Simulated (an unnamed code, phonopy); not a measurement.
# SrO: free energy at 0 K against volume, fitted and tested on a withheld row

The database entry behind the starting cell differs from later determinations by our own check (about 0.5 % short), so it need not match the best structure at ambient conditions.

System: SrO, 1 Sr and 1 O in the cell, space group Fm-3m. From the study “Quasi-harmonic thermodynamics of SrO (Fm-3m)”.

Method: DFT LDA, scalar-relativistic, plane waves, PAW (unnamed code).

The table, with one value held back:

```
volume (Å³/atom)  free energy at 0 K (meV/atom)
          16.239                           2.25
          16.483                           2.48
          16.812                              ?
          17.106                          12.66
          17.405                          21.86
```

What free energy at 0 K should the row at volume = 16.812 Å³/atom hold? Fit a suitable law to the other rows.

**Law.** Energy against volume follows the Birch–Murnaghan form, which is a polynomial in the Eulerian strain: second order (which fixes B′ at 4), a parabola in t = (V/16.812)^(−2/3) − 1. In symbols, E = c0 + c1 t + c2 t², with free energy at 0 K in meV/atom.

**Fit.** Least squares on 4 rows gives c0 = 6.2436, c1 = -430.343 and c2 = 11092.

```
volume (Å³/atom)          t  computed     fit  computed − fit
          16.239   0.023387      2.25   2.246           0.004
          16.483   0.013263      2.48   2.487          -0.007
          17.106  -0.011491     12.66  12.653           0.007
          17.405  -0.022845     21.86  21.863          -0.003
```

The slope vanishes at t = 0.0194, so the minimum lies at V = 16.812 × (1 + t)^(−3/2) = 16.33 Å³/atom. There B = V d²E/dV² = (4/9)(1 + t)² (d²E/dt²) / V = 100 GPa.

**Prediction.** At volume = 16.812 Å³/atom, t = 0, so the law predicts 6.244 meV/atom. The computed value is 6.25 meV/atom, within one unit of its last digit of the prediction. The row lies between fitted rows, so this is an interpolation.

Wall times in the study that this comes from, which may hold more runs than are used here (unnamed code, LDA, SrO, 2 atoms), all on 4 threads of Arm Neoverse V1, shared host:

| run | k-mesh | cutoff | q-mesh | runs | wall time |
| --- | --- | --- | --- | --- | --- |
| SCF | 6×6×6 | 420 eV | – | 1 | 0.86 s |
| cell relaxation | 8×8×8 | 420 eV | – | 2 | 1.2 to 2.4 s each |
| DFPT phonons and thermal expansion | 8×8×8 | 487.2 eV | 2×2×2 | 1 | 72 s |
| DFPT phonons and thermal expansion | 8×8×8 | 487.2 eV | 4×4×4 | 1 | 6 min |

[Logs are printed without paths, hosts, clocks, repeated set-up lines and the standing remarks that a program may print on its own settings, such as how far it seeks lower states.]

[Hosts, paths, dates, database ids (printed as entryN), source tags and the programs' standing remarks are cut or masked in the printed files.]

[A step with changed settings may run another functional than the one named; its input shows which.]
